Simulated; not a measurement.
# Collinear magnetic orders of EuMg2Sb2

Wanted: the moments of EuMg2Sb2 and the energy of each order that was tried.

Program: an electronic-structure code. Level of theory: LDA with U = 6 eV on Eu f; plane-wave spin-polarised DFT, collinear, default PAW files, self-consistent single point. Results are calculated unless marked as measured.

The experiments to compare with:

For EuMg2Sb2, trigonal CaAl2Si2-type (flux-grown single crystal, 1.8 K), “A-type antiferromagnetic order in semiconducting EuMg2Sb2 single crystals” (2022, arxiv:2204.05261) gives, by isothermal magnetization up to 5.5 T: moment (saturation moment per Eu, both field directions) 7 ± 0.5 μB [field-induced saturation moment above the critical fields, not the zero-field ordered …].

Report form: the programs' logs are mostly left out.

### 1. Starting point

It takes space group P-3m1 (No. 164, trigonal). Conventional cell: a = 4.695 Å, b = 4.695 Å, c = 7.724 Å, α = 90.00°, β = 90.00°, γ = 120.00°. Nearest to Eu lie 6 Sb at 3.34 Å. Nearest to Mg lie 4 Sb at 2.86 to 2.92 Å. Sb has 4 Mg at 2.86 to 2.92 Å and 3 Eu at 3.34 Å nearest. Farther neighbours are not listed.

### 2. Start 1: ferro +

The first start has every moment pointing the same way.

File input.yaml:

```yaml
crystal:
  lattice:
    - [4.695, 0.0, 0.0]
    - [-2.3475, 4.0659892708, 0.0]
    - [0.0, 0.0, 7.724]
  atoms:
    - { symbol: Eu, position: [0.0, 0.0, 0.0], spin: 7.0 }
    - { symbol: Mg, position: [0.3333333333, 0.6666666667, 0.6308] }
    - { symbol: Mg, position: [0.6666666667, 0.3333333333, 0.3692] }
    - { symbol: Sb, position: [0.6666666667, 0.3333333333, 0.7471] }
    - { symbol: Sb, position: [0.3333333333, 0.6666666667, 0.2529] }
magnetization:
  spin_polarized: true
kpoints:
  mp_grid: { grid: [8, 8, 6] }
hamiltonian:
  xc: lda
  hubbard: { sites: [{ species: Eu, l: f, u_eff: 6.0 }] }
scf:
  occupations: { method: fermi_dirac, width: 0.15 }
  lower_state_search: "off"
checkpoint:
  write: ground.run
  compress: false
  write_wavefunctions: false
  write_every: 100000
output:
  write_density: true
  write_potential: true
  elf: true
  volumetric_format: npy
```

Started as:

```console
dft run input.yaml --threads 4 --pin off --max-ram 8192MiB --backend cpu --events-out ev --progress --plain --runs-dir out
```

Wall time 31 s (4 threads of Arm Neoverse V1, shared host); peak memory 0.89 GiB; 1.9 min of CPU time.

Site moment by atom:

```tsv
atom	site moment (μB)
Eu1	6.94
Mg2	-0.01
Mg3	-0.01
Sb4	-0.02
Sb5	-0.02
```

The run ends ferromagnetic, with moments up to 6.94 μB.

Spin density in the ac plane at fractional y = 0.333, with atoms of Mg and Sb within 0.2 Å of it.

Ten even steps from '0' (-0.55 × 1e-2 e/Å³) to '9' (1.78 × 1e-2 e/Å³), each cell a mean:
```
68986543222334
56765432111234
45554321000123
34443320000012
23333210121112
22222111111111
22222111111111
12221111222111
12222111111111
22222111111111
22222221111112
22222222222222
22222222222222
12221112222211
11111112212211
11221111222211
22222222222222
22222222222222
33333322222222
44544333222233
56665433323334
67886433323334
68996543322334
```
Columns run along a (4.7 Å), rows up along c (7.7 Å). Atoms in or near the plane, at fractional coordinates: Mg at (0.67, 0.37), Sb at (0.67, 0.75).

Valence density in the ac plane at fractional y = 0.333, with atoms of Mg and Sb within 0.2 Å of it. It is the smooth field of the valence electrons, not physical close to the nuclei.

Ten steps, logarithmic in the rise over the least value, from '0' (0 e/Å³) to '9' (24 e/Å³), each cell a mean:
```
00000000000000
00000000111000
00000011222110
00000012454311
00000124687421
00000124898521
00000124787421
00000112454311
00000011222110
00000001111100
00000000010000
00000000011000
00000000354100
00000002798300
00000003898400
00100001576200
01111000121000
01110000000000
01110000000000
00000000000000
00000000000000
00000000000000
00000000000000
```
Columns run along a (4.7 Å), rows up along c (7.7 Å). Atoms in or near the plane, at fractional coordinates: Mg at (0.67, 0.37), Sb at (0.67, 0.75).

ELF in the ac plane at fractional y = 0.333, with atoms of Mg and Sb within 0.2 Å of it. It is the smooth field of the valence electrons, not physical close to the nuclei.

Values, 23 rows by 14 columns, each cell a mean:
```
0.06 0.07 0.09 0.08 0.06 0.08 0.19 0.42 0.55 0.59 0.57 0.45 0.26 0.09
0.08 0.06 0.06 0.05 0.07 0.19 0.44 0.62 0.64 0.63 0.64 0.63 0.50 0.25
0.19 0.07 0.05 0.06 0.16 0.41 0.62 0.58 0.49 0.45 0.48 0.56 0.63 0.49
0.42 0.18 0.09 0.14 0.36 0.60 0.59 0.42 0.30 0.22 0.27 0.39 0.54 0.64
0.57 0.31 0.18 0.26 0.52 0.64 0.50 0.30 0.09 0.02 0.05 0.25 0.44 0.63
0.62 0.39 0.23 0.33 0.58 0.65 0.46 0.23 0.03 0.00 0.01 0.18 0.40 0.62
0.62 0.39 0.23 0.33 0.58 0.66 0.48 0.28 0.08 0.01 0.04 0.24 0.43 0.64
0.57 0.32 0.18 0.26 0.52 0.66 0.57 0.39 0.27 0.20 0.25 0.36 0.52 0.66
0.46 0.23 0.13 0.19 0.41 0.59 0.64 0.54 0.45 0.41 0.43 0.52 0.62 0.63
0.32 0.17 0.11 0.14 0.28 0.46 0.60 0.67 0.67 0.65 0.66 0.67 0.62 0.51
0.21 0.15 0.13 0.14 0.20 0.30 0.43 0.53 0.53 0.52 0.53 0.54 0.47 0.34
0.21 0.21 0.21 0.21 0.21 0.23 0.25 0.18 0.13 0.12 0.12 0.17 0.24 0.24
0.30 0.33 0.34 0.34 0.31 0.26 0.13 0.07 0.23 0.33 0.27 0.09 0.09 0.23
0.47 0.49 0.49 0.49 0.48 0.36 0.10 0.18 0.39 0.31 0.39 0.25 0.08 0.29
0.59 0.58 0.57 0.58 0.59 0.49 0.13 0.21 0.38 0.25 0.36 0.28 0.10 0.40
0.65 0.62 0.60 0.61 0.65 0.59 0.25 0.11 0.35 0.39 0.38 0.16 0.16 0.54
0.67 0.63 0.61 0.62 0.66 0.65 0.45 0.10 0.09 0.16 0.11 0.08 0.34 0.62
0.65 0.64 0.62 0.63 0.65 0.62 0.52 0.26 0.10 0.06 0.08 0.22 0.45 0.61
0.57 0.58 0.58 0.58 0.57 0.53 0.44 0.28 0.17 0.12 0.15 0.25 0.39 0.51
0.36 0.36 0.36 0.36 0.36 0.34 0.27 0.18 0.12 0.10 0.11 0.16 0.25 0.32
0.13 0.14 0.15 0.14 0.13 0.13 0.12 0.09 0.08 0.07 0.07 0.09 0.11 0.13
0.07 0.09 0.10 0.09 0.07 0.06 0.06 0.08 0.09 0.10 0.10 0.08 0.07 0.06
0.05 0.09 0.11 0.10 0.06 0.05 0.07 0.15 0.24 0.28 0.25 0.17 0.09 0.05
```
Columns run along a (4.7 Å), rows up along c (7.7 Å). Atoms in or near the plane, at fractional coordinates: Mg at (0.67, 0.37), Sb at (0.67, 0.75).

### 3. Start 2: antiferro q=(0,1/2,0) +−

Wavevectors q are in fractions of the reciprocal vectors of the first cell as typed.

Opposed moments come next; the k mesh has the same density, so that energies compare.

The cell is doubled to 10 atoms to hold this order.

input.yaml, the sections that differ from step 2:

```yaml
crystal:
  lattice:
    - [4.695, 0.0, 0.0]
    - [-4.695, 8.1319785416, 0.0]
    - [0.0, 0.0, 7.724]
  atoms:
    - { symbol: Eu, position: [0.0, 0.0, 0.0], spin: 7.0 }
    - { symbol: Eu, position: [0.0, 0.5, 0.0], spin: -7.0 }
    - { symbol: Mg, position: [0.3333333333, 0.3333333334, 0.6308] }
    - { symbol: Mg, position: [0.3333333333, 0.8333333333, 0.6308] }
    - { symbol: Mg, position: [0.6666666667, 0.1666666666, 0.3692] }
    - { symbol: Mg, position: [0.6666666667, 0.6666666666, 0.3692] }
    - { symbol: Sb, position: [0.6666666667, 0.1666666666, 0.7471] }
    - { symbol: Sb, position: [0.6666666667, 0.6666666666, 0.7471] }
    - { symbol: Sb, position: [0.3333333333, 0.3333333334, 0.2529] }
    - { symbol: Sb, position: [0.3333333333, 0.8333333333, 0.2529] }
kpoints:
  mp_grid: { grid: [8, 4, 6] }
# magnetization, hamiltonian, scf, checkpoint: as in step 2
# output: removed
```

The job ended after 2.6 min (4 threads; peak memory 3 GiB; 9.9 min of CPU time).

Site moment by atom:

```tsv
atom	site moment (μB)
Eu1	6.94
Eu2	-6.94
Mg3	0.00
Mg4	0.00
Mg5	0.00
Mg6	0.00
Sb7	0.00
Sb8	0.00
Sb9	0.00
Sb10	0.00
```

The run ends antiferromagnetic, with moments up to 6.94 μB, 0.0923 meV an atom above the first run in free energy.

### 4. Energies of the orders

Lowest of the starts tried; no proof of the ground state. Ranking, by row:

```tsv
typed order	final state	order kept	energy over the lowest (meV an atom)	energy (meV a magnetic atom)	largest moment (μB)	net moment (μB a cell)	atoms
ferro +	ferromagnetic	yes	0	0	6.936	7.002	5
antiferro q=(0,1/2,0) +-	antiferromagnetic	yes	0.092	0.461	6.939	0	10
```

### 5. What came out

| Quantity | Value |
| --- | --- |
| lowest state found | ferromagnetic (typed ferro +) |
| largest site moment in that state | 6.94 μB |
| net moment a cell in that state | 7 μB |
| next state | antiferromagnetic, 0.461 meV a magnetic atom higher |

What this shows: Of the runs that finished, the ferromagnetic state from the start «ferro +» lies lowest, with moments up to 6.94 μB, 0.46 meV a magnetic atom below the next, an antiferromagnetic state. The two lowest states lie so close that the mesh, the functional or spin–orbit coupling could swap them. The moments on Eu change by no more than 1 % between the orders, so they keep their size. These are free energies at a smearing of 0.15 eV; extrapolated to zero width the step to the next state is 0.129 meV a magnetic atom.

To bear in mind: Only 2 distinct end states were reached, which is no proof of the ground state: further patterns and wavevectors are not in the ranking. Computed site moments are spin alone, and a bulk measurement is set against the net moment of the parallel state; measured ones hold the orbital part as well. The cell is a database entry; whether it is the phase that this substance takes at low temperature was not checked, so the results belong to this structure alone. The program's own search for lower states was off in the run that this rests on. The 4f shell is half filled, so it carries no orbital moment to first order.

Comparison with the measured values:

| quantity | measured | LDA with U = 6 eV on Eu f |
| --- | --- | --- |
| moment (net of the parallel state, a Eu) (μB) | 7 | 7.00 (+0.0 %) |

Measured values from arxiv:2204.05261 (2022).

How well it matches: The moment matches within 0.05 %. No cell relaxation is part of this session.

[Logs and program files are shortened in this print: banners, set-up blocks, solver, clock and traceback lines can be left out without a mark of their own.]

[Logs are printed without paths, hosts, clocks, repeated set-up lines and the standing remarks that a program may print on its own settings, such as how far it seeks lower states.]

[Hosts, paths, dates, database ids (printed as entryN), source tags and the programs' standing remarks are cut or masked in the printed files.]

[Where a cell is said to come from a database of computed structures, the database is the Materials Project.]
